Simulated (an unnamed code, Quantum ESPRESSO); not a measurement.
# RbCl (Pm-3m): third-order response, part 2 of 3

Wanted: vibrational spectra of RbCl (Pm-3m) from linear and non-linear response.

Quantum ESPRESSO 8.0 development, patched; DFT LDA, scalar-relativistic, plane waves, PseudoDojo norm-conserving pseudopotentials.

So far. Step 2 (A probe with smearing): A gap of 4.5 eV opens on this mesh, so the crystal is taken as an insulator; the start stands at -2.4 GPa. Step 4 (Self-consistent run for the response): The cell stands at -0.029 GPa, close enough for phonons. The relaxed cell has a = 3.785 Å (conventional setting).

**5. Zone-centre response**

At q = 0 one unit cell holds all displacements; symmetry groups them into irreducible representations that are solved one by one. The response to a field gives ε∞ and the Born charges, which polar modes need. Third-order response adds the Raman tensors.

ph.in

```
phonons
&inputph
   prefix = 'x'
   outdir = './tmp'
   fildyn = 'g.dyn'
   tr2_ph = 1.0d-18
   epsil = .true.
   lraman = .true.
   elop = .true.
/
0.000000000000 0.000000000000 0.000000000000
```

The run is started by

```
OMP_NUM_THREADS=1 mpirun -n 2 ph.x -nk 2 -in ph.in > ph.out
```

Output:

```text
[banners, grids, parts of the stress and lines that vanish by symmetry left out]
[banner, memory and clock lines left out]
Program PHONON v.8.0dev

     Dynamical matrices for q-points given in input
     (   1q-points):
       N         xq(1)         xq(2)         xq(3)
       1   0.000000000   0.000000000   0.000000000

     ./tmp/x.save/

     IMPORTANT: XC functional enforced from input :
     Exchange-correlation= PW
                           (   1   4   0   0   0   0   0)
     Any further DFT definition will be discarded
     Please, verify this is what you really want

     G-vector sticks info

     Reading collected, re-writing distributed wavefunctions in ./tmp/

     Number and degeneracy of irreps per q-point
       N         xq(1)         xq(2)         xq(3)   N irreps
       1   0.000000000   0.000000000   0.000000000       2
        3   3

     Calculation of q =    0.0000000   0.0000000   0.0000000

     phonons

     bravais-lattice index     =            1
     lattice parameter (alat)  =       7.1532  a.u.
     unit-cell volume          =     366.0127 (a.u.)^3
     number of atoms/cell      =            2
     number of atomic types    =            2
     kinetic-energy cut-off    =      56.0000  Ry
     charge density cut-off    =     224.0000  Ry
     convergence threshold     =      1.0E-18
     beta                      =       0.7000
     number of iterations used =            4
     Exchange-correlation= PW
                           (   1   4   0   0   0   0   0)

     celldm(1)=    7.15317  celldm(2)=    0.00000  celldm(3)=    0.00000
     celldm(4)=    0.00000  celldm(5)=    0.00000  celldm(6)=    0.00000

     crystal axes: (cart. coord. in units of alat)
               a(1) = (  1.0000  0.0000  0.0000 )
               a(2) = (  0.0000  1.0000  0.0000 )
               a(3) = (  0.0000  0.0000  1.0000 )

     reciprocal axes: (cart. coord. in units 2 pi/alat)
               b(1) = (  1.0000  0.0000  0.0000 )
               b(2) = (  0.0000  1.0000  0.0000 )
               b(3) = (  0.0000  0.0000  1.0000 )

     Atoms inside the unit cell:

     Cartesian axes

     site n.  atom      mass           positions (alat units)
        1  Rb     85.4678   tau(    1) = (    0.00000    0.00000    0.00000  )
        2  Cl     35.4500   tau(    2) = (    0.50000    0.50000    0.50000  )

     Computing dynamical matrix for
                    q = (   0.0000000   0.0000000   0.0000000 )

     49 Sym.Ops. (with q -> -q+G )

     G cutoff =  290.3258  (  20719 G-vectors)     FFT grid: ( 36, 36, 36)
     number of k points=    20
                       cart. coord. in units 2pi/alat
        k(    1) = (   0.0000000   0.0000000   0.0000000), wk =   0.0092593
        k(    2) = (   0.0000000   0.0000000   0.1666667), wk =   0.0555556
        k(    3) = (   0.0000000   0.0000000   0.3333333), wk =   0.0555556
        [... further k-points left out ...]

     PseudoPot. # 1 for Rb read from file:
     ./pseudo/Rb.upf
     Pseudo is Norm-conserving + core correction, Zval =  9.0

     PseudoPot. # 2 for Cl read from file:
     ./pseudo/Cl.upf
     Pseudo is Norm-conserving + core correction, Zval =  7.0

     Mode symmetry, O_h (m-3m)  point group:

     Electric field:
     Dielectric constant
     Born effective charges as d Force / d E
     Raman tensor
     Electro-optic tensor

     Atomic displacements:
     There are    2 irreducible representations

     Representation     1      3 modes -  To be done

     Representation     2      3 modes -  To be done

     Alpha used in Ewald sum =   2.2000

     Electric Fields Calculation

     The passes end when |ddv_scf|^2 is under  1.2E-19 (on this mesh; tr2_ph alone asks  1.0E-18)

      iter #   1   av.it.:   5.5
      thresh= 1.000E-02 alpha_mix =  0.700 |ddv_scf|^2 =  1.739E-07

      [... iterations left out ...]
      iter #   8   av.it.:  10.3
      thresh= 7.085E-10 alpha_mix =  0.700 |ddv_scf|^2 =  2.087E-20

     End of electric fields calculation

          Dielectric constant in cartesian axis

          (       2.906437258       0.000000000       0.000000000 )
          (       0.000000000       2.906437258       0.000000000 )
          (       0.000000000       0.000000000       2.906437258 )

          Effective charges (d Force / dE) in cartesian axis without acoustic sum rule applied (asr)

           atom    1  Rb    Mean Z*:        1.23444
      Ex  (        1.23444        0.00000        0.00000 )
      Ey  (        0.00000        1.23444        0.00000 )
      Ez  (        0.00000        0.00000        1.23444 )
           atom    2  Cl    Mean Z*:       -1.23558
      Ex  (       -1.23558        0.00000        0.00000 )
      Ey  (        0.00000       -1.23558        0.00000 )
      Ez  (        0.00000        0.00000       -1.23558 )

          Effective charges Sum: Mean:       -0.00113
             -0.00113        0.00000        0.00000
              0.00000       -0.00113        0.00000
              0.00000        0.00000       -0.00113

          Effective charges (d Force / dE) in cartesian axis with asr applied:
           atom    1  Rb    Mean Z*:        1.23501
      E*x (        1.23501        0.00000        0.00000 )
      E*y (        0.00000        1.23501        0.00000 )
      E*z (        0.00000        0.00000        1.23501 )
           atom    2  Cl    Mean Z*:       -1.23501
      E*x (       -1.23501        0.00000        0.00000 )
      E*y (        0.00000       -1.23501        0.00000 )
      E*z (        0.00000        0.00000       -1.23501 )

     Calling punch_plot_e
     Writing on file  drho

     Computing Pc [DH,Drho] |psi>

     Derivative coefficient:  0.001000    Threshold: 1.00E-12
     Message from routine dhdrhopsi:
     some bands at k + dk did not converge to eth_ns: the Raman tensors may be inaccurate, compare with a run at another eth_ns or dek
     Non-scf  u_k: avg # of iterations = 21.8
     Non-scf Du_k: avg # of iterations = 25.9

          Dielectric constant from finite-differences

          (       2.906438301       0.000000000       0.000000000 )
          (       0.000000000       2.906438301       0.000000000 )
          (       0.000000000       0.000000000       2.906438301 )

              Electro-optic tensor is defined as
            the derivative of the dielectric tensor
              with respect to one electric field
                 units are Rydberg a.u.

            to obtain the static chi^2 multiply by 1/2

            to convert to pm/Volt multiply per 2.7502

          Electro-optic tensor in cartesian axis:

          (       0.000000000       0.000000000       0.000000000 )
          (       0.000000000       0.000000000       0.000000000 )
          (       0.000000000       0.000000000       0.000000000 )

          (       0.000000000       0.000000000       0.000000000 )
          (       0.000000000       0.000000000       0.000000000 )
          (      -0.000000000       0.000000000       0.000000000 )

          (       0.000000000      -0.000000000       0.000000000 )
          (       0.000000000       0.000000000       0.000000000 )
          (       0.000000000       0.000000000       0.000000000 )

          Electro-optic tensor: contribution #   1

          (       0.000000000       0.000000000       0.000000000 )
          (       0.000000000       0.000000000      -0.000000000 )
          (       0.000000000      -0.000000000       0.000000000 )

          (       0.000000000       0.000000000      -0.000000000 )
          (       0.000000000       0.000000000       0.000000000 )
          (      -0.000000000       0.000000000       0.000000000 )

          (       0.000000000      -0.000000000       0.000000000 )
          (      -0.000000000       0.000000000       0.000000000 )
          (       0.000000000       0.000000000       0.000000000 )

          Electro-optic tensor: contribution #   2

          (       0.000000000       0.000000000       0.000000000 )
          (       0.000000000       0.000000000       0.000000000 )
          (       0.000000000       0.000000000       0.000000000 )

          (       0.000000000       0.000000000      -0.000000000 )
          (       0.000000000       0.000000000       0.000000000 )
          (       0.000000000       0.000000000       0.000000000 )

          (       0.000000000       0.000000000       0.000000000 )
          (       0.000000000       0.000000000       0.000000000 )
          (       0.000000000       0.000000000       0.000000000 )

     Computing Second order response

      iter #   1   av.it.:   6.7
      thresh= 1.000E-02 alpha_mix =  0.700 |ddv_scf|^2 =  3.406E-07

      [... iterations left out ...]
      iter #  10   av.it.:  10.1
      thresh= 1.795E-11 alpha_mix =  0.700 |ddv_scf|^2 =  1.458E-21

          Raman tensor (au^-1) in cartesian axis

           atom      1
          (       0.000000000       0.000000000       0.000000000 )
          (       0.000000000       0.000000000       0.000000000 )
          (       0.000000000       0.000000000       0.000000000 )

          (       0.000000000       0.000000000       0.000000000 )
          (       0.000000000       0.000000000       0.000000000 )
          (       0.000000000       0.000000000       0.000000000 )

          (       0.000000000      -0.000000000       0.000000000 )
          (      -0.000000000       0.000000000       0.000000000 )
          (       0.000000000       0.000000000       0.000000000 )

           atom      2
          (       0.000000000       0.000000000       0.000000000 )
          (       0.000000000       0.000000000      -0.000000000 )
          (       0.000000000      -0.000000000       0.000000000 )

          (       0.000000000       0.000000000       0.000000000 )
          (       0.000000000       0.000000000       0.000000000 )
          (       0.000000000       0.000000000       0.000000000 )

          (       0.000000000      -0.000000000       0.000000000 )
          (      -0.000000000       0.000000000       0.000000000 )
          (       0.000000000       0.000000000       0.000000000 )

     Raman tensor (A^2)

     atom #    1    pol.  1
      0.000000000000E+00      0.000000000000E+00      0.000000000000E+00
      0.000000000000E+00      0.000000000000E+00      0.449777372133E-23
      0.000000000000E+00      0.449777372133E-23      0.000000000000E+00
     atom #    1    pol.  2
      0.000000000000E+00      0.000000000000E+00      0.899554744266E-23
      0.000000000000E+00      0.000000000000E+00      0.000000000000E+00
[...]
atom #    1    pol.  3
[...]
atom #    2    pol.  1
[...]
atom #    2    pol.  2
[...]
atom #    2    pol.  3
[...]
0.000000000000E+00      0.000000000000E+00      0.000000000000E+00

     Representation #   1 modes #   1   2   3

     Self-consistent Calculation

     The passes end when |ddv_scf|^2 is under  1.2E-19 (on this mesh; tr2_ph alone asks  1.0E-18)

      iter #   1   av.it.:   5.5
      thresh= 1.000E-02 alpha_mix =  0.700 |ddv_scf|^2 =  5.328E-07

      [... iterations left out ...]
      iter #   8   av.it.:  10.2
      thresh= 7.733E-10 alpha_mix =  0.700 |ddv_scf|^2 =  8.442E-20

     End of self-consistent calculation

     Convergence has been achieved

     Representation #   2 modes #   4   5   6

     Self-consistent Calculation

     The passes end when |ddv_scf|^2 is under  1.2E-19 (on this mesh; tr2_ph alone asks  1.0E-18)

      iter #   1   av.it.:   5.8
      thresh= 1.000E-02 alpha_mix =  0.700 |ddv_scf|^2 =  6.244E-07

      [... iterations left out ...]
      iter #   8   av.it.:  10.2
      thresh= 7.389E-10 alpha_mix =  0.700 |ddv_scf|^2 =  7.853E-20

     End of self-consistent calculation

     Convergence has been achieved

     Number of q in the star =    1
     List of q in the star:
          1   0.000000000   0.000000000   0.000000000

          Dielectric constant in cartesian axis

          (       2.906437258       0.000000000       0.000000000 )
          (       0.000000000       2.906437258       0.000000000 )
          (       0.000000000       0.000000000       2.906437258 )

          Effective charges (d Force / dE) in cartesian axis without acoustic sum rule applied (asr)

           atom    1  Rb    Mean Z*:        1.23444
      Ex  (        1.23444        0.00000        0.00000 )
      Ey  (        0.00000        1.23444        0.00000 )
      Ez  (        0.00000        0.00000        1.23444 )
           atom    2  Cl    Mean Z*:       -1.23558
      Ex  (       -1.23558        0.00000        0.00000 )
      Ey  (        0.00000       -1.23558        0.00000 )
      Ez  (        0.00000        0.00000       -1.23558 )

          Effective charges Sum: Mean:       -0.00113
             -0.00113        0.00000        0.00000
              0.00000       -0.00113        0.00000
              0.00000        0.00000       -0.00113

          Effective charges (d Force / dE) in cartesian axis with asr applied:
           atom    1  Rb    Mean Z*:        1.23501
      E*x (        1.23501        0.00000        0.00000 )
      E*y (        0.00000        1.23501        0.00000 )
      E*z (        0.00000        0.00000        1.23501 )
           atom    2  Cl    Mean Z*:       -1.23501
      E*x (       -1.23501        0.00000        0.00000 )
      E*y (        0.00000       -1.23501        0.00000 )
      E*z (        0.00000        0.00000       -1.23501 )

     Diagonalizing the dynamical matrix

     q = (    0.000000000   0.000000000   0.000000000 )

 **************************************************************************
     freq (    1) =       0.007685 [THz] =       0.256351 [cm-1]
     freq (    2) =       0.007685 [THz] =       0.256351 [cm-1]
     freq (    3) =       0.007685 [THz] =       0.256351 [cm-1]
     freq (    4) =       3.600641 [THz] =     120.104440 [cm-1]
     freq (    5) =       3.600641 [THz] =     120.104440 [cm-1]
     freq (    6) =       3.600641 [THz] =     120.104440 [cm-1]
 **************************************************************************

     Mode symmetry, O_h (m-3m)  point group:

     freq (   1-   3) =          0.3  [cm-1]   --> T_1u G_15  G_4- I
     freq (   4-   6) =        120.1  [cm-1]   --> T_1u G_15  G_4- I
```

Numbers from this step:

| Property | Result |
| --- | --- |
| miss of the charge sum rule | 0.001140 e |
| largest acoustic frequency at the zone centre before the sum rule | 0.26 cm⁻¹ |
| highest optical zone-centre mode (no LO-TO term) | 120.1 cm⁻¹ |
| lowest optical zone-centre mode | 120.1 cm⁻¹ |
| mean high-frequency dielectric constant | 2.906 |
| largest Born charge in size (third of the trace) | 1.236 e |

Born charge (rows field, columns displacement), before the sum rule (e), principal values of the symmetric part by kind of site:

```
atom  atoms with these values    low  middle   high   mean
 Rb1                        1   1.23    1.23   1.23   1.23
 Cl2                        1  -1.24   -1.24  -1.24  -1.24
```

In full for Cl2:

```
-1.24  0.00  0.00
 0.00 -1.24  0.00
 0.00  0.00 -1.24
```

High-frequency dielectric tensor:

```
2.91 0.00 0.00
0.00 2.91 0.00
0.00 0.00 2.91
```

The acoustic modes at Γ come out as far as 0.3 cm⁻¹ from zero, where they should vanish, a small numerical error; the Born charges miss their sum rule by 0.0011 e, which is good.

**6. Modes with the sum rule**

A rigid shift of the crystal must cost nothing, but grids and finite bases break this; the acoustic sum rule is imposed before the matrix is diagonalised again. With Born charges the intensities follow, and the static dielectric tensor.

dynmat.in

```
&input
   fildyn = 'g.dyn'
   asr = 'simple'
   fileig = 'dynmat.eig'
   lperm = .true.
/
```

The run is started by

```
dynmat.x -in dynmat.in > dynmat.out
```

Output:

```text
[banner, memory and clock lines left out]
Program DYNMAT v.8.0dev

     Reading Dynamical Matrix from file g.dyn
     ...Force constants read
     ...epsilon and Z* read
     ...Raman cross sections read
     A direction for q was not specified:TO-LO splitting will be absent

     Polarizability (A^3 units)
     multiply by 0.611442 for Clausius-Mossotti correction (not under assume_isolated = 'mt')
         8.228339    0.000000    0.000000
         0.000000    8.228339    0.000000
         0.000000    0.000000    8.228339

     IR activities are in (D/A)^2/amu units

# mode   [cm-1]    [THz]      IR
    1     -0.00   -0.0000    0.0000
    2     -0.00   -0.0000    0.0000
    3     -0.00   -0.0000    0.0000
    4    120.11    3.6007    1.4044
    5    120.11    3.6007    1.4044
    6    120.11    3.6007    1.4044

Electronic dielectric permittivity tensor (relative, adimensional)
         2.906437    0.000000    0.000000
         0.000000    2.906437    0.000000
         0.000000    0.000000    2.906437

 ... with zone-center polar mode contributions
         6.734801    0.000000    0.000000
         0.000000    6.734801    0.000000
         0.000000    0.000000    6.734801
```

This step gave:

```
mean static dielectric constant : 6.735
```

Unit eigenvectors of the mass-weighted matrix after the sum rule; no LO-TO term. The modes at Γ (shares of kinetic energy by element, %):

```
mode  frequency (cm⁻¹)  symmetry  Rb %  Cl %
   1               0.0  acoustic    71    29
   2               0.0  acoustic    71    29
   3               0.0  acoustic    71    29
   4             120.1       T1u    29    71
   5             120.1       T1u    29    71
   6             120.1       T1u    29    71
```

Displacements in mode 5 (120.1 cm⁻¹), the largest set to 1:
```
Rb1  0.00  0.00 -0.41
Cl2  0.00  0.00  1.00
```

Degenerate modes summed, no LO-TO term. Infrared lines, with heights relative to the strongest:

```
position (cm⁻¹)  lines merged  label  IR intensity, relative
            120             3    T1u                     100
```

Static dielectric tensor (ions relaxed, fixed cell):

```
6.73 0.00 0.00
0.00 6.73 0.00
0.00 0.00 6.73
```

The rule moves no optical mode by more than 0.1 cm⁻¹.

**7. Sum rules set otherwise: a sum rule for molecules or wires on a crystal**

This rule also removes rotations, which suits wires and not a crystal; it is tried to see the harm.

dynmat.in

```
&input
   fildyn = 'g.dyn'
   asr = 'one-dim'
   fileig = 'dynmat.eig'
   lperm = .true.
/
```

The run is started by

```
dynmat.x -in dynmat.in > dynmat.out
```

Output:

```text
[banner, memory and clock lines left out]
Program DYNMAT v.8.0dev

     Reading Dynamical Matrix from file g.dyn
     ...Force constants read
     ...epsilon and Z* read
     ...Raman cross sections read
asr rotation axis in 1D system=    3
     Acoustic Sum Rule: || Z*(ASR) - Z*(orig)|| =    1.389530E-03
     Acoustic Sum Rule: ||dyn(ASR) - dyn(orig)||=    5.471480E-02
     Message from routine dynmat:
     WARNING: the charges keep any dipole. Ignore the strengths of the modes set to zero; with q typed a rigid rotation may get a frequency
     A direction for q was not specified:TO-LO splitting will be absent

     Polarizability (A^3 units)
     multiply by 0.611442 for Clausius-Mossotti correction (not under assume_isolated = 'mt')
         8.228339    0.000000    0.000000
         0.000000    8.228339    0.000000
         0.000000    0.000000    8.228339

     IR activities are in (D/A)^2/amu units

# mode   [cm-1]    [THz]      IR
    1     -0.00   -0.0000    0.1648
    2     -0.00   -0.0000    0.0000
    3     -0.00   -0.0000    0.0003
    4      0.00    0.0000    1.2393
    5    120.11    3.6007    1.4044
    6    120.11    3.6007    1.4044

Electronic dielectric permittivity tensor (relative, adimensional)
         2.906437    0.000000    0.000000
         0.000000    2.906437    0.000000
         0.000000    0.000000    2.906437

 ... with zone-center polar mode contributions
         4.820609    1.914172    0.000000
         1.914172    4.820609    0.000000
         0.000000    0.000000    6.734780
```

The run ended normally, but on settings that are not sound.

The fault: a sum rule for molecules or wires on a crystal; 1 optical mode is projected out to zero frequency, as if it were a rotation, and the static dielectric tensor is spoilt.

For a crystal the rule has to be 'simple' or 'crystal'.

Zone-centre frequencies as printed; negative means imaginary. Modes:

```
mode  frequency (cm⁻¹)
   1                 0
   2                 0
   3                 0
   4                 0
   5             120.1
   6             120.1
```

(Continued in part 3 of 3.)

[Host names and launcher messages were left out of these logs when they were recorded.]

[Logs are printed without paths, hosts, clocks, repeated set-up lines and the standing remarks that a program may print on its own settings, such as how far it seeks lower states.]

[Hosts, paths, dates, database ids (printed as entryN), source tags and the programs' standing remarks are cut or masked in the printed files.]
